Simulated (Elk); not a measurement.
## AlP: convergence and level of theory in optics

Settings are changed, step by step, from a base run on AlP. The cell comes from an older database entry, whose edges can differ from later determinations, mostly by under a per cent.

Program: Elk 11.2.3 (patched build). Level of theory: DFT, PBE, all-electron APW+lo, Dirac cores, scalar-relativistic bands, independent-particle optical response without local fields. Results are calculated unless marked as measured.

The database entry behind the starting cell differs from later determinations by our own check (0.1 to 0.3 % short, probably kX units), so it need not match the best structure at ambient conditions.

### 1. Starting point

Symmetry: F-43m, No. 216, cubic system. Conventional cell: a = 5.451 Å, b = 5.451 Å, c = 5.451 Å, α = 90.00°, β = 90.00°, γ = 90.00°. Nearest to P lie 4 Al at 2.36 Å. Al has 4 P at 2.36 Å nearest. Farther neighbours are not listed.

Coordinates:

```cif
data_structure
_symmetry_space_group_name_H-M 'F-43m'
_symmetry_Int_Tables_number 216
_cell_length_a 5.4510
_cell_length_b 5.4510
_cell_length_c 5.4510
_cell_angle_alpha 90.000
_cell_angle_beta 90.000
_cell_angle_gamma 90.000
_cell_volume 161.97
loop_
_atom_site_label
_atom_site_type_symbol
_atom_site_symmetry_multiplicity
_atom_site_Wyckoff_symbol
_atom_site_fract_x
_atom_site_fract_y
_atom_site_fract_z
_atom_site_occupancy
P1 P 4 c 0.25000 0.25000 0.25000 1
Al1 Al 4 a 0.00000 0.00000 0.00000 1
```

### 2. Ground state

First the ground state: is it a metal or has it a gap?

This step: DFT, PBE, all-electron APW+lo, Dirac cores, scalar-relativistic bands, ground state (Elk 11.2.3 (patched build)).

Contents of elk.in:

```
tasks
  0
  120

xctype
  20

nempty
  12

lorbcnd
  .true.

rgkmax
  7.0

swidth
  0.0018375

maxscl
  100

epsengy
  1e-05

sppath
  './'

avec
  0.000000000000 5.150448552668 5.150448552668
  5.150448552668 0.000000000000 5.150448552668
  5.150448552668 5.150448552668 0.000000000000

atoms
  2
  'P.in'
  1
  0.750000000000 0.750000000000 0.750000000000   0.000 0.000 0.000
  'Al.in'
  1
  0.000000000000 0.000000000000 0.000000000000   0.000 0.000 0.000

ngridk
  11 11 11
```

Run with:

```console
> OMP_NUM_THREADS=4 elk
```

Numbers of over 12 decimals in the logs are rounded to 6 here.

Log:

```text
┌─────────────────────────┐
│ Elk code version 11.2.3 │
└─────────────────────────┘

All units are atomic (Hartree, Bohr, etc.)

┌─────────────────────────────────────────────────┐
│ Ground-state run starting from atomic densities │
└─────────────────────────────────────────────────┘

Lattice vectors :
   0.000000000       5.150448553       5.150448553
   5.150448553       0.000000000       5.150448553
   5.150448553       5.150448553       0.000000000

Reciprocal lattice vectors :
 -0.6099648645      0.6099648645      0.6099648645
[...]
species : 1 (P)
   atom 1                    :    13.49551023     (  0.3187587204E-03)
  species : 2 (Al)
   atom 1                    :    11.28497422     (  0.4737277317E-03)
 total in muffin-tins        :    24.78048445
 total calculated charge     :    27.99906421
 total charge                :    28.00000000
 error                       :   0.9357947924E-03

┌──────────────────────────────┐
│ Self-consistent loop stopped │
└──────────────────────────────┘

Warning : core states of species 1 leak from the muffin-tin :   0.3187587204E-03

Warning : core states of species 2 leak from the muffin-tin :   0.4737277317E-03

Wrote STATE.OUT
[key lines of the parts left out:]
total energy                :     -584.96648117709
```

Run time: 13 s. Hardware: 4 threads of Arm Neoverse V2, shared host; peak memory 0.09 GiB.

Numbers from this step:

```
total energy           : -585.0 Ha
Fermi energy           : 5.159 eV
DOS at the Fermi level : 3.88e-8 states/eV/cell
gap on the k-mesh      : 1.631 eV
direct gap on the mesh : 3.344 eV
```

There is a gap, 1.63 eV on this mesh (points off the mesh can give less), so no carriers' term is needed.

### 3. Independent particles

With the density converged, the vertical transitions are summed over the zone.

This step: DFT, PBE, all-electron APW+lo, Dirac cores, scalar-relativistic bands, independent-particle optical response without local fields (Elk 11.2.3 (patched build)).

Edit elk.in of step 2 so:

```diff
@@ -1,4 +1,6 @@
 tasks
-  0
-  120
+  121
+
+optcomp
+  1 1
 
@@ -17,9 +19,7 @@
 swidth
-  0.0018375
+  0.0055124
 
-maxscl
-  100
-
-epsengy
-  1e-05
+wplot
+  400 100 0
+  0.0 0.51449
```

Run with:

```console
> OMP_NUM_THREADS=4 elk
```

Log:

```text
┌─────────────────────────────────┐
│ Elk code version 11.2.3 started │
└─────────────────────────────────┘

Info(readinput): the functional depends on the density's gradient
 muffin-tin radial points multiplied by    2.00000
 (not where nrmtscf is given)

┌────────────────────┐
│ Current task : 121 │
└────────────────────┘

Info(findsymcrys): atomic basis shift (lattice) :
  0.2500000000      0.2500000000      0.2500000000
See GEOMETRY.OUT for new atomic positions

Info(dielectric):
 dielectric tensor written to EPSILON_ij.OUT
 optical conductivity written to SIGMA_ij.OUT
 for components
  i = 1, j = 1

┌──────────────────┐
│ Elk code stopped │
└──────────────────┘
```

Wall time 1 s (4 threads); peak memory 0.04 GiB; 4.2 s of CPU time.

Numbers from this step:

| Item | Value |
| --- | --- |
| electronic dielectric constant ε∞, mean over x, y and z (by symmetry where fewer were run) | 8.591 |
| main peak of Im epsilon, first axis | 4.509 eV |

Values under the direct gap are tails of Lorentzian lines. The Im ε, E ∥ x by photon energy; read off at these points:

```csv
photon energy (eV),"Im ε, E ∥ x"
0.00,0
0.50,0.0493
1.00,0.106
1.50,0.182
2.00,0.300
2.50,0.518
3.00,1.08
3.50,4.22
4.00,14.3
4.50,26.0
5.00,19.0
5.50,14.8
5.63,16.7
6.00,8.51
6.50,7.56
7.00,4.97
7.50,4.65
8.00,3.83
8.50,2.24
9.00,2.14
9.50,1.68
10.00,1.40
10.50,1.07
11.00,0.712
11.50,0.622
12.00,0.639
12.50,0.453
13.00,0.342
13.50,0.333
```

The Im ε, E ∥ x has its highest peak at 4.51 eV. 

### 4. RPA with local fields with scissors of 1.5 eV

The induced potential is part of this response.

This step: DFT, PBE, all-electron APW+lo, Dirac cores, scalar-relativistic bands, RPA, optical limit (Elk 11.2.3 (patched build)).

Edit elk.in of step 3 so:

```diff
@@ -1,3 +1,9 @@
 tasks
-  121
+  320
+
+fxctype
+  1
+
+gmaxrf
+  2.0
 
@@ -25,2 +31,5 @@
 
+scissor
+  0.055124
+
 sppath
```

Run with:

```console
> OMP_NUM_THREADS=4 elk
```

Log:

```text
┌─────────────────────────────────┐
│ Elk code version 11.2.3 started │
└─────────────────────────────────┘

Info(readinput): the functional depends on the density's gradient
 muffin-tin radial points multiplied by    2.00000
 (not where nrmtscf is given)

┌────────────────────┐
│ Current task : 320 │
└────────────────────┘

Info(findsymcrys): atomic basis shift (lattice) :
  0.2500000000      0.2500000000      0.2500000000
See GEOMETRY.OUT for new atomic positions

Info(tddftlr):
 Dielectric tensor written to EPSILON_TDDFT_ij.OUT
 Inverse written to EPSINV_TDDFT_ij.OUT
 Macroscopic part written to EPSM_TDDFT_ij.OUT
 for components
  i = 1, j = 1

 Faraday angle parameters Δδ and Δβ written to FARADAY.OUT
 MOKE Kerr angle written to KERR_TDDFT.OUT
 Magnetic linear dichroism (MLD) spectrum written to MLD.OUT

 Note that the q-vector is zero and therefore the head of the
 tensor is a 3 × 3 matrix and the wings are 3 × ngrf matrices

┌──────────────────┐
│ Elk code stopped │
└──────────────────┘
```

Wall time 69 s (4 threads); peak memory 0.06 GiB; 4.4 min of CPU time.

Numbers from this step:

- electronic dielectric constant ε∞, mean over x, y and z (by symmetry where fewer were run): 6.167
- main peak of Im epsilon, first axis: 6.034 eV

The runs together. Im ε against photon energy; read off at these points:

```csv
photon energy (eV),base run,RPA with local fields with scissors of 1.5 eV
0.00,0,-
0.50,0.0493,0.0179
1.00,0.106,0.0373
1.50,0.182,0.0599
2.00,0.300,0.0883
2.50,0.518,0.127
3.00,1.08,0.184
3.50,4.22,0.277
4.00,14.3,0.456
4.50,26.0,0.929
5.00,19.0,3.65
5.50,14.8,11.4
5.63,16.7,15.9
6.00,8.51,20.8
6.50,7.56,16.2
7.00,4.97,11.7
7.50,4.65,8.11
8.00,3.83,7.06
8.50,2.24,4.61
9.00,2.14,4.70
9.50,1.68,4.29
10.00,1.40,2.52
10.50,1.07,2.25
11.00,0.712,2.35
11.50,0.622,1.52
12.00,0.639,1.72
12.50,0.453,1.01
13.00,0.342,0.991
13.50,0.333,0.830
```

ε∞ goes from 8.59 to 6.17 and the main peak goes from 4.51 to 6.03 eV, at 5.9 times the base run's time with the bands' step included (this step alone took 69 s, against 1 s). Kernel and scissors change together here, so their effects are mixed.

### 5. RPA with local fields with scissors of 2 eV

Edit elk.in of step 4 so:

```diff
@@ -32,3 +32,3 @@
 scissor
-  0.055124
+  0.073499
```

Run with:

```console
> OMP_NUM_THREADS=4 elk
```

Log:

```text
┌─────────────────────────────────┐
│ Elk code version 11.2.3 started │
└─────────────────────────────────┘

Info(readinput): the functional depends on the density's gradient
 muffin-tin radial points multiplied by    2.00000
 (not where nrmtscf is given)

┌────────────────────┐
│ Current task : 320 │
└────────────────────┘

Info(findsymcrys): atomic basis shift (lattice) :
  0.2500000000      0.2500000000      0.2500000000
See GEOMETRY.OUT for new atomic positions

Info(tddftlr):
 Dielectric tensor written to EPSILON_TDDFT_ij.OUT
 Inverse written to EPSINV_TDDFT_ij.OUT
 Macroscopic part written to EPSM_TDDFT_ij.OUT
 for components
  i = 1, j = 1

 Faraday angle parameters Δδ and Δβ written to FARADAY.OUT
 MOKE Kerr angle written to KERR_TDDFT.OUT
 Magnetic linear dichroism (MLD) spectrum written to MLD.OUT

 Note that the q-vector is zero and therefore the head of the
 tensor is a 3 × 3 matrix and the wings are 3 × ngrf matrices

┌──────────────────┐
│ Elk code stopped │
└──────────────────┘
```

Elapsed: 70 s, on 4 threads; peak memory 0.06 GiB; 4.4 min of CPU time.

This step gave:

```
electronic dielectric constant ε∞, mean over x, y and z (by symmetry where fewer were run) : 5.824
main peak of Im epsilon, first axis                                                        : 6.534 eV
```

The runs together. The Im ε by photon energy; read off at these points:

```csv
photon energy (eV),base run,RPA with local fields with scissors of 2 eV
0.00,0,-
0.50,0.0493,0.0143
1.00,0.106,0.0295
1.50,0.182,0.0468
2.00,0.300,0.0679
2.50,0.518,0.0950
3.00,1.08,0.133
3.50,4.22,0.189
4.00,14.3,0.281
4.50,26.0,0.460
5.00,19.0,0.932
5.50,14.8,3.65
5.63,16.7,6.10
6.00,8.51,11.5
6.50,7.56,20.9
7.00,4.97,16.2
7.50,4.65,11.8
8.00,3.83,8.14
8.50,2.24,7.10
9.00,2.14,4.63
9.50,1.68,4.72
10.00,1.40,4.31
10.50,1.07,2.53
11.00,0.712,2.27
11.50,0.622,2.37
12.00,0.639,1.53
12.50,0.453,1.74
13.00,0.342,1.02
13.50,0.333,1.00
```

ε∞ goes from 8.59 to 5.82 and the main peak goes from 4.51 to 6.53 eV, at 6.0 times the base run's time with the bands' step included (this step alone took 70 s, against 1 s). Kernel and scissors change together here, so their effects are mixed.

### 6. RPA with local fields with scissors of 3 eV

Edit elk.in of step 5 so:

```diff
@@ -32,3 +32,3 @@
 scissor
-  0.073499
+  0.110248
```

Run with:

```console
> OMP_NUM_THREADS=4 elk
```

Log:

```text
┌─────────────────────────────────┐
│ Elk code version 11.2.3 started │
└─────────────────────────────────┘

Info(readinput): the functional depends on the density's gradient
 muffin-tin radial points multiplied by    2.00000
 (not where nrmtscf is given)

┌────────────────────┐
│ Current task : 320 │
└────────────────────┘

Info(findsymcrys): atomic basis shift (lattice) :
  0.2500000000      0.2500000000      0.2500000000
See GEOMETRY.OUT for new atomic positions

Info(tddftlr):
 Dielectric tensor written to EPSILON_TDDFT_ij.OUT
 Inverse written to EPSINV_TDDFT_ij.OUT
 Macroscopic part written to EPSM_TDDFT_ij.OUT
 for components
  i = 1, j = 1

 Faraday angle parameters Δδ and Δβ written to FARADAY.OUT
 MOKE Kerr angle written to KERR_TDDFT.OUT
 Magnetic linear dichroism (MLD) spectrum written to MLD.OUT

 Note that the q-vector is zero and therefore the head of the
 tensor is a 3 × 3 matrix and the wings are 3 × ngrf matrices

┌──────────────────┐
│ Elk code stopped │
└──────────────────┘
```

Run time: 73 s. Hardware: 4 threads; peak memory 0.05 GiB; 4.5 min of CPU time.

Read-outs, printed or worked out from the files:

| Quantity | Value |
| --- | --- |
| electronic dielectric constant ε∞, mean over x, y and z (by symmetry where fewer were run) | 5.264 |
| main peak of Im epsilon, first axis | 7.534 eV |

The runs together. Im ε against photon energy; read off at these points:

```csv
photon energy (eV),base run,RPA with local fields with scissors of 3 eV
0.00,0,-
0.50,0.0493,0.00950
1.00,0.106,0.0195
1.50,0.182,0.0304
2.00,0.300,0.0431
2.50,0.518,0.0584
3.00,1.08,0.0779
3.50,4.22,0.104
4.00,14.3,0.140
4.50,26.0,0.195
5.00,19.0,0.287
5.50,14.8,0.466
5.63,16.7,0.542
6.00,8.51,0.939
6.50,7.56,3.67
7.00,4.97,11.4
7.50,4.65,20.9
8.00,3.83,16.2
8.50,2.24,11.8
9.00,2.14,8.18
9.50,1.68,7.13
10.00,1.40,4.67
10.50,1.07,4.76
11.00,0.712,4.35
11.50,0.622,2.57
12.00,0.639,2.29
12.50,0.453,2.41
13.00,0.342,1.55
13.50,0.333,1.77
```

ε∞ goes from 8.59 to 5.26 and the main peak goes from 4.51 to 7.53 eV, at 6.2 times the base run's time with the bands' step included (this step alone took 73 s, against 1 s). Kernel and scissors change together here, so their effects are mixed.

### 7. The ladder

Times include the step that made the bands; memory is that of the last step alone.

Times are for 4 threads of Arm Neoverse V2, shared host. Results by setting:

```csv
no.,run,"electronic dielectric constant ε∞, mean over x, y and z (by symmetry where fewer were run)","main peak of Im epsilon, first axis (eV)",time,memory (GiB)
1,independent particles,8.591,4.509,14 s,0.04
2,RPA with local fields with scissors of 1.5 eV,6.167,6.034,82 s,0.06
3,RPA with local fields with scissors of 2 eV,5.824,6.534,83 s,0.06
4,RPA with local fields with scissors of 3 eV,5.264,7.534,85 s,0.05
```

### 8. What came out

* electronic dielectric constant ε∞, mean over x, y and z (by symmetry where fewer were run) (independent particles): 8.59
* main peak of Im epsilon, first axis: 4.51 eV

**Reading.** ε∞ moves most in “RPA with local fields with scissors of 3 eV” (-39 %), “RPA with local fields with scissors of 2 eV” (-32 %) and “RPA with local fields with scissors of 1.5 eV” (-28 %). On the mesh the gap is 1.63 eV and the least direct gap 3.34 eV, so on this mesh the band edges lie at different points. Across the runs of step 7 the electronic dielectric constant ε∞, mean over x, y and z (by symmetry where fewer were run) runs from 5.26 (RPA with local fields with scissors of 3 eV) to 8.59 (independent particles), while the wall time spans a factor of 6.2. In the base spectrum excitons and phonon-assisted transitions are missing, and so are local fields; PBE gaps are as a rule too small, which pulls the onset down and ε∞ up. The sum runs over mesh points, so small or evenly spaced maxima can still be ripples of the mesh.

[Machine, clock and banner lines and Python warnings are left out of the logs.]

[Logs are printed without paths, hosts, clocks, repeated set-up lines and the standing remarks that a program may print on its own settings, such as how far it seeks lower states.]

[Hosts, paths, dates, database ids (printed as entryN), source tags and the programs' standing remarks are cut or masked in the printed files.]
